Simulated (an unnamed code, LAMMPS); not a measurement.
# A ladder of settings on amorphous polythiophene (as short chains C22S5H16) at 500 K (86 atoms)

Aim: see how far forces, energy, pressure and gap of amorphous polythiophene (as short chains C22S5H16) at 500 K (86 atoms) move when the settings change, and what each change costs. A setting counts as converged where the r.m.s. difference of forces stays under 1 % of the r.m.s. force.

Calculated with the unnamed code; Kohn-Sham DFT, PBE+D3(BJ), PAW (set soft_2), plane waves.

## 1. The starting structure

The cell holds 86 atoms: 44 C, 10 S and 32 H. Its edges and angles: a = 10.824 Å, b = 10.824 Å, c = 10.824 Å, α = 90.0°, β = 90.0°, γ = 90.0°. 2 polythiophene chains of 5 units with methyl end groups placed at random, at 1.15 g/cm³; overlaps pushed apart, then 20 ps at 800 K with MMFF94 bonds, angles, torsions, charges and radii (Halgren, J. Comput. Chem. 17, 490 (1996)) in harmonic and 12-6 forms. Snapshot after 30 ps at 500 K and fixed volume.

Before any run, some limits are plain. The network of contacts between molecules at the start is that of the classical potential that made the cell, and needn't be the one that DFT or experiment would give. The density was typed from a rule of thumb and may lie off the real one at this temperature. Only the Γ point is sampled in the main run, in a cell whose shortest periodic width is 11 Å.

## 2. How the cell was made

A classical potential supplies the starting structure, since it reaches far longer times than DFT.

This step: classical MD, MMFF94 bonds, angles, torsions, charges and radii (Halgren, J. Comput. Chem. 17, 490 (1996)) in harmonic and 12-6 forms; charges of ions scaled by 0.8 (LAMMPS 22 Jul 2025 - Update 4).

in.lmp reads:

```
# amorphous polythiophene
units real
atom_style full
boundary p p p
bond_style harmonic
angle_style harmonic
dihedral_style opls
improper_style harmonic
special_bonds lj 0 0 0.5 coul 0 0 0.75
read_data data.lmp
neigh_modify delay 0 every 1 check yes one 4000
comm_modify cutoff 12.0
timestep 0.5
thermo_style custom step time temp pe press density
thermo_modify norm yes
# push overlapping molecules apart
pair_style soft 2.6
pair_coeff * * 0.0
variable a equal ramp(1,60)
fix ad all adapt 1 pair soft a * * v_a
velocity all create 800 659408 mom yes dist gaussian
fix lim all nve/limit 0.03
fix lan all langevin 800 800 50 659409 zero yes
thermo 1000
run 3000 post no
unfix ad
pair_style lj/cut/coul/long 9.0
pair_modify mix arithmetic tail yes
pair_coeff 1 1 0.0678 3.3680   # C
pair_coeff 2 2 0.0678 3.5860   # C
pair_coeff 3 3 0.2681 3.7370   # S
pair_coeff 4 4 0.0216 2.5400   # H
kspace_style pppm 1.0e-4
thermo 100
# [... 16 lines left out ...]
compute msd all msd com yes
thermo 7500
fix md all nvt temp 500 500 100
run 30000 post no
print "== T500: mean square displacement over the hold $(c_msd[4]:%.2f) A^2"
unfix md
uncompute msd
write_dump all custom T500.dump id type xs ys zs modify sort id
```

Run with:

```console
lmp -in in.lmp -log none -nocite
```

Numbers of over 12 decimals in the logs are rounded to 6 here.

The program printed:

```text
LAMMPS (22 Jul 2025 - Update 4)
Reading data file ...
  orthogonal box = (0 0 0) to (10.82419 10.82419 10.82419)
  86 atoms
  orthogonal box = (0 0 0) to (10.82419 10.82419 10.82419)
  94 bonds
  154 angles
  192 dihedrals
  40 impropers
WARNING: Bond/angle/dihedral extent > half of periodic box length
   Step          Time           Temp          PotEng         Press         Density
         0   0              800            1.1282839     -2036.1212      1.1540014
      1000   500            841.92228      3.6527408      19745.895      1.1540014
      2000   1000           634.37378      2.229986      -7453.3207      1.1540014
      3000   1500           593.92618      2.6639476      722.24365      1.1540014
WARNING: Bond/angle/dihedral extent > half of periodic box length
3000 steps with 86 atoms
PPPM initialization ...
  G vector (1/distance) = 0.27193361
  grid = 5 5 5
[... 31 lines left out ...]
20000 steps with 86 atoms
WARNING: Bond/angle/dihedral extent > half of periodic box length
   Step          Time           Temp          PotEng         Press         Density
[... 4 lines left out ...]
WARNING: Bond/angle/dihedral extent > half of periodic box length
20000 steps with 86 atoms
WARNING: Bond/angle/dihedral extent > half of periodic box length
   Step          Time           Temp          PotEng         Press         Density
[... 2 lines left out ...]
     52500   51500          492.55243      1.5813781     -4588.7165      1.1540014
     60000   59000          496.42695      1.3649497      1967.8615      1.1540014
     67500   66500          453.82754      1.3177071     -4371.6972      1.1540014
     72000   71000          406.92623      1.2245494      7936.1089      1.1540014
WARNING: Bond/angle/dihedral extent > half of periodic box length
30000 steps with 86 atoms
== T500: mean square displacement over the hold 14.18 A^2
```

The input also reads data.lmp (atoms, bonds and types; not printed here).

## 3. Plane-wave single point

This run is the reference for what follows, at a cutoff of 420 eV.

input.yaml reads:

```yaml
crystal:
  lattice:
    - [10.82419, 0.0, 0.0]
    - [0.0, 10.82419, 0.0]
    - [0.0, 0.0, 10.82419]
  atoms:
    - { symbol: C, position: [0.62602, 0.5487, 0.2525] }
    - { symbol: C, position: [0.52437, 0.64848, 0.25412] }
    - { symbol: C, position: [0.48296, 0.72803, 0.33813] }
    - { symbol: C, position: [0.38018, 0.80329, 0.29836] }
    - { symbol: C, position: [0.34142, 0.77252, 0.18685] }
    - { symbol: S, position: [0.42771, 0.64731, 0.13366] }
    - { symbol: C, position: [0.251, 0.83912, 0.11595] }
    - { symbol: C, position: [0.20518, 0.95606, 0.14462] }
    - { symbol: C, position: [0.12204, 0.99594, 0.04585] }
    - { symbol: C, position: [0.12313, 0.91202, 0.94602] }
    - { symbol: S, position: [0.22899, 0.79767, 0.96466] }
    - { symbol: C, position: [0.06154, 0.93896, 0.83028] }
    - { symbol: C, position: [0.97502, 0.02486, 0.81221] }
    - { symbol: C, position: [0.92398, 0.01582, 0.69171] }
    - { symbol: C, position: [0.98006, 0.93656, 0.61677] }
    - { symbol: S, position: [0.09473, 0.86524, 0.69473] }
    - { symbol: C, position: [0.94513, 0.9, 0.49576] }
    - { symbol: C, position: [0.01251, 0.82672, 0.41733] }
    - { symbol: C, position: [0.95441, 0.81613, 0.30263] }
    - { symbol: C, position: [0.85073, 0.88743, 0.28812] }
    - { symbol: S, position: [0.80967, 0.94274, 0.4278] }
    - { symbol: C, position: [0.78151, 0.89934, 0.17399] }
    - { symbol: C, position: [0.67957, 0.96702, 0.14516] }
    - { symbol: C, position: [0.63132, 0.9506, 0.01978] }
    - { symbol: C, position: [0.6979, 0.86741, 0.95775] }
    - { symbol: S, position: [0.80463, 0.79423, 0.04486] }
    - { symbol: C, position: [0.68122, 0.83605, 0.82315] }
    - { symbol: H, position: [0.5839, 0.45903, 0.24279] }
    - { symbol: H, position: [0.68651, 0.55746, 0.33025] }
    - { symbol: H, position: [0.68182, 0.57354, 0.1709] }
    - { symbol: H, position: [0.53769, 0.74137, 0.42208] }
    - { symbol: H, position: [0.33709, 0.87848, 0.35304] }
    - { symbol: H, position: [0.21711, 0.99712, 0.23585] }
    - { symbol: H, position: [0.0679, 0.08377, 0.04254] }
    - { symbol: H, position: [0.93934, 0.08389, 0.88412] }
    - { symbol: H, position: [0.85794, 0.07871, 0.66421] }
    - { symbol: H, position: [0.10015, 0.78573, 0.43601] }
    - { symbol: H, position: [0.99878, 0.75909, 0.23021] }
    - { symbol: H, position: [0.62977, 0.03383, 0.21383] }
    - { symbol: H, position: [0.56444, 0.00577, 0.98131] }
    - { symbol: H, position: [0.58455, 0.81496, 0.79926] }
    - { symbol: H, position: [0.71097, 0.91523, 0.76843] }
    - { symbol: H, position: [0.73015, 0.75822, 0.80307] }
    - { symbol: C, position: [0.41066, 0.04339, 0.64811] }
    - { symbol: C, position: [0.39555, 0.12779, 0.53715] }
    - { symbol: C, position: [0.47723, 0.20425, 0.47401] }
    - { symbol: C, position: [0.41806, 0.25081, 0.36661] }
    - { symbol: C, position: [0.28987, 0.23631, 0.37062] }
    - { symbol: S, position: [0.2501, 0.15472, 0.49511] }
    - { symbol: C, position: [0.20493, 0.29005, 0.28716] }
    - { symbol: C, position: [0.2319, 0.3521, 0.17987] }
    - { symbol: C, position: [0.13341, 0.3454, 0.09025] }
    - { symbol: C, position: [0.02525, 0.32943, 0.13904] }
    - { symbol: S, position: [0.05193, 0.27756, 0.28857] }
    - { symbol: C, position: [0.8986, 0.32192, 0.09176] }
    - { symbol: C, position: [0.79659, 0.25921, 0.14069] }
    - { symbol: C, position: [0.68237, 0.27474, 0.07419] }
    - { symbol: C, position: [0.6991, 0.352, 0.9738] }
    - { symbol: S, position: [0.85714, 0.38844, 0.94929] }
    - { symbol: C, position: [0.61276, 0.40987, 0.89479] }
    - { symbol: C, position: [0.62296, 0.5221, 0.83826] }
    - { symbol: C, position: [0.5143, 0.56848, 0.78163] }
    - { symbol: C, position: [0.43076, 0.47219, 0.78582] }
    - { symbol: S, position: [0.47508, 0.34594, 0.86548] }
    - { symbol: C, position: [0.33008, 0.47227, 0.70129] }
    - { symbol: C, position: [0.3352, 0.52994, 0.58817] }
    - { symbol: C, position: [0.21508, 0.53834, 0.54083] }
    - { symbol: C, position: [0.12648, 0.49053, 0.6204] }
    - { symbol: S, position: [0.18382, 0.43006, 0.75062] }
    - { symbol: C, position: [0.99009, 0.47868, 0.59634] }
    - { symbol: H, position: [0.37208, 0.95956, 0.63144] }
    - { symbol: H, position: [0.50773, 0.03956, 0.66885] }
    - { symbol: H, position: [0.36122, 0.06464, 0.73405] }
    - { symbol: H, position: [0.57327, 0.20451, 0.4927] }
    - { symbol: H, position: [0.45897, 0.31586, 0.30773] }
    - { symbol: H, position: [0.31242, 0.39594, 0.15256] }
    - { symbol: H, position: [0.13709, 0.37294, 0.99179] }
    - { symbol: H, position: [0.79796, 0.20072, 0.21818] }
    - { symbol: H, position: [0.59294, 0.23428, 0.09523] }
    - { symbol: H, position: [0.71305, 0.56303, 0.83749] }
    - { symbol: H, position: [0.50257, 0.65011, 0.72994] }
    - { symbol: H, position: [0.42543, 0.56156, 0.545] }
    - { symbol: H, position: [0.18036, 0.59235, 0.45972] }
    - { symbol: H, position: [0.95707, 0.54847, 0.54141] }
    - { symbol: H, position: [0.97405, 0.40268, 0.53679] }
    - { symbol: H, position: [0.94241, 0.4684, 0.68528] }
kpoints:
  mp_grid: { grid: [1, 1, 1] }
hamiltonian:
  xc: pbe
  dispersion: d3bj
scf:
  occupations: { method: fixed }
output:
  forces: true
  stress: true
  populations: true
  dos:
    method: { smearing: { sigma: 0.1 } }
    de: 0.1
    projected: { site_lists: { C: [C], H: [H], S: [S] } }
  eigenvalues: true
  write_density: true
  write_potential: true
  volumetric_format: npy
```

Run with:

```console
dft run input.yaml --threads 4 --pin off --max-ram 8192MiB --backend cpu --events-out ev --progress --plain --runs-dir out
```

The program printed:

```text
Engine: dft, aarch64-unknown-linux-gnu
Pseudopotentials: kind: paw
Pseudopotential: C, paw, valence charge 4, recommended cutoff 420 eV (normal), C.paw
Pseudopotential: S, paw, valence charge 6, recommended cutoff 420 eV (normal), S.paw
Pseudopotential: H, paw, valence charge 1, recommended cutoff 420 eV (normal), H.paw
[... 5 lines on functional and potentials left out ...]
Crystal: 86 atoms, lattice volume = 1268.196 Å³
Basis set: ecut = 420 eV, 24837 PW (Γ), exchange–correlation on 150×150×150 points (8 copies of the dense FFT grid, shifted against one another)
Bands: 220, of which v1, the nominal top of the filled ones, is band 134 counted from 1 (133 counted from 0)
Symmetry: 1 space group operations
Space group: P1 (ITA 1), of the structure as read, at distance tolerance 1.1e-4 Å
k-points: 1
[... 7 lines on functional and potentials left out ...]
Initial density: superposition of atomic densities (neutral atoms: chi_scale 0, normalization atom), corrected by the library's trained network
Initial wavefunctions: pseudopotential atomic-orbital guess
Functional: x = pbe(κ = 0.804, μ = 0.219515), c = pbe(β = 0.066725)
SCF iter   1: F=—  HF=-20567.458803 eV  |F-HF|=—  |Δ(HF+E_count)|=         —  Δρ=6.47e-3  dr2=1.08e0  ethr=1.77e-3  ⟨swp⟩=5.0  Hψ=797  notcnv=0  defer=84
preconditioner: auto → Resta (q_TF=auto, 2.106 Å⁻¹)  ε∞=2.5  [insulator: Δε(μ)=1.910 eV  Ē_g=13.806 eV  n_scr=202 (ndim 8)  ℏωp=17.1 eV  f_vac=0.263  ε∞_Penn≈2.5]
SCF iter   2: F=—  HF=-20567.188837 eV  |F-HF|=—  |Δ(HF+E_count)|=   2.70e-1  Δρ=2.92e-3  dr2=9.62e-2  ethr=4.03e-4  ⟨swp⟩=2.0  Hψ=283  notcnv=0  defer=84
SCF iter   3: F=—  HF=-20567.190083 eV  |F-HF|=—  |Δ(HF+E_count)|=   1.25e-3  Δρ=1.19e-3  dr2=2.13e-2  ethr=3.59e-5  ⟨swp⟩=2.0  Hψ=242  notcnv=0  defer=84
SCF iter   4: F=—  HF=-20567.194804 eV  |F-HF|=—  |Δ(HF+E_count)|=   4.72e-3  Δρ=3.96e-4  dr2=3.74e-3  ethr=7.96e-6  ⟨swp⟩=2.0  Hψ=216  notcnv=0  defer=84
SCF iter   5: F=—  HF=-20567.194849 eV  |F-HF|=—  |Δ(HF+E_count)|=   4.52e-5  Δρ=1.69e-4  dr2=5.98e-4  ethr=1.40e-6  ⟨swp⟩=2.0  Hψ=264  notcnv=0  defer=84
SCF iter   6: F=—  HF=-20567.194855 eV  |F-HF|=—  |Δ(HF+E_count)|=   5.11e-6  Δρ=5.89e-5  dr2=6.39e-5  ethr=2.23e-7  ⟨swp⟩=2.0  Hψ=239  notcnv=0  defer=83
SCF iter   7: F=—  HF=-20567.193740 eV  |F-HF|=—  |Δ(HF+E_count)|=   1.11e-3  Δρ=2.48e-5  dr2=1.23e-5  ethr=2.39e-8  ⟨swp⟩=2.0  Hψ=348  notcnv=0  defer=82
SCF iter   8: F=—  HF=-20567.193737 eV  |F-HF|=—  |Δ(HF+E_count)|=   3.56e-6  Δρ=7.22e-6  dr2=9.35e-7  ethr=4.59e-9  ⟨swp⟩=2.0  Hψ=240  notcnv=0  defer=82
SCF iter   9: F=—  HF=-20567.193737 eV  |F-HF|=—  |Δ(HF+E_count)|=   1.88e-7  Δρ=4.14e-6  dr2=3.47e-7  ethr=3.49e-10  ⟨swp⟩=2.0  Hψ=263  notcnv=0  defer=82
SCF iter  10: F=-20567.193737 eV  HF=-20567.193737 eV  |F-HF|=9.45e-9  |Δ(HF+E_count)|=   9.03e-8  Δρ=1.04e-6  dr2=2.15e-8  ethr=3.73e-11  ⟨swp⟩=21.0  Hψ=2373  notcnv=0
SCF 1 converged in 10 iterations: F = -20567.193737 eV  dr2 = 2.15e-8
  greatest PAW one-centre occupation: 0.867 electrons in one spin orbital (limit 2), on the S atom at site 48 (counted from 0), in its partial waves of l = 0
WARN: The input density's exchange-correlation potential varies sharply where the density is thin. Do not read a vacuum level from v_tot or v_xc, or from such a field of the output density. On a cell that repeats whose density bears no net charge and no dipole along the vacuum's axis use v_es (v_loc + v_h of the components); [...]
SCF converged after 10 iterations
Free energy (F): -20567.193737 eV
Harris-Foulkes:  -20567.193737 eV  (|F-HF|=9.45e-9)
Internal energy: -20567.193737 eV  (E = F + TS)
E sigma→0 (E₀):  -20567.193737 eV
Fermi energy:    0.930622 eV
--- Per-component energies (eV) ---
  E_band       = -1852.737904
  E_kinetic    = 5535.345997
  E_local      = -18290.387282  (includes V_loc(G=0)·N_el)
  E_nonlocal   = 1550.674227
  E_hartree    = 6792.737642
  E_xc         = -3371.692513
  E_vxc        = -3858.998317  (∫ρ·V_xc dr)
  E_paw        = -10395.523451  (= ΣΔE_a)
  E_vpaw       = -374.800526  (= ΣTr[D̂ρ^β])
  E_aug_tail   = -0.044242  (compensation charges beyond the density's cutoff)
  E_ewald      = -2381.949023
  E_disp       = -6.355090  (pairwise vdW)
  E_smearing   = -0.000000  (= −TS)
  E_closure    = 0.000000  (closes the sum)
  Σ components = -20567.193737   (vs F -20567.193737, Δ=0.00e0)
--- Forces (eV/Å), atoms counted from 1 ---
  atom   1  C     -0.75852557     2.19224863    -0.83697622
  atom   2  C      1.07786994    -2.50480669    -0.22125945
  atom   3  C      0.19738035     2.08461067     2.10785826
  atom   4  C      1.27853597     0.57420932     3.48111230
  atom   5  C     -0.85099521    -0.74713741    -2.04384151
  atom   6  S     -1.01889651     0.00370221    -2.41256751
  atom   7  C      1.47076064     0.45186956     0.13085027
  atom   8  C     -1.98335382    -0.47691321    -1.36584940
  atom   9  C      0.77852655    -0.34680210     0.70557764
  atom  10  C     -0.15012474     2.14657751    -0.26360566
  atom  11  S     -0.54326323    -0.81280222     0.04798770
  atom  12  C      1.88259954    -1.09067928     1.21731971
  atom  13  C     -2.04955733     0.85558036    -0.64619119
  atom  14  C      0.12329723     1.78243213     2.36027288
[...]
atom  85  H     -0.27347643    -1.64323807    -0.42053601
  atom  86  H     -0.35871500     0.06419584    -0.33174612
  max |Σ_I F_I| component: 6.50e-5 eV/Å
--- Stress (GPa, compression-positive) ---
        4.464940      -1.033027       1.109288
       -1.033027       2.442210      -0.452148
        1.109289      -0.452148       3.286091
  P = ⅓ Tr σ = 3.3977 GPa (33.977 kbar)
--- Band table (eV) ---
  k-point 0: bands = ["-17.5873", "-17.5615", "-17.5143", "-17.2044", [... 204 levels ...], "9.0081", "9.0482", "9.0851", "9.1419", "9.2059", "9.3028", "9.3408", "9.3704", "9.5077", "9.5873", "9.6444", "9.7051"]
--- Löwdin populations: 86 sites ---
  site symbol       q [e]
     0      C      4.4626
     1      C      4.0944
     2      C      4.1738
[...]
85      H      0.8040
  spilling = 0.013390 (of n_electrons = 268.000000)
```

Wall time 11 s (4 threads of Arm Neoverse V2, shared host); peak memory 1.2 GiB.

In the SCF lines HF is the Harris–Foulkes energy and dr2 the Hartree energy of the density residual, in eV; the loop may stop once dr2 is under the threshold and the program's other checks hold. Hψ counts applications of the Hamiltonian.

The program notes that the exchange-correlation potential is rough where the density is thin.

The run gave:

```
free energy                                      : -20567.1937 eV
free energy per atom                             : -239.1534 eV/atom
SCF cycles                                       : 10
pressure                                         : 3.398 GPa
r.m.s. force component                           : 1.218 eV/Å
longest force                                    : 5.334 eV/Å
Fermi energy                                     : 0.9306 eV
gap (highest filled to lowest empty level) : 1.807 eV
spilling of the projection                       : 0.01339
```

The r.m.s. force component of 1.2 eV/Å and the pressure of 3.4 GPa set the scale for the differences below.

[end of part 1 of 4]

[Logs are printed without paths, hosts, clocks, repeated set-up lines and the standing remarks that a program may print on its own settings, such as how far it seeks lower states.]

[Hosts, paths, dates, database ids (printed as entryN), source tags and the programs' standing remarks are cut or masked in the printed files.]

[The MMFF94 radii named for the starting cell were scaled by 0.96; in molecules described by MMFF94, hydrogen bound to N, O or S took a small fixed 12-6 site in their place.]
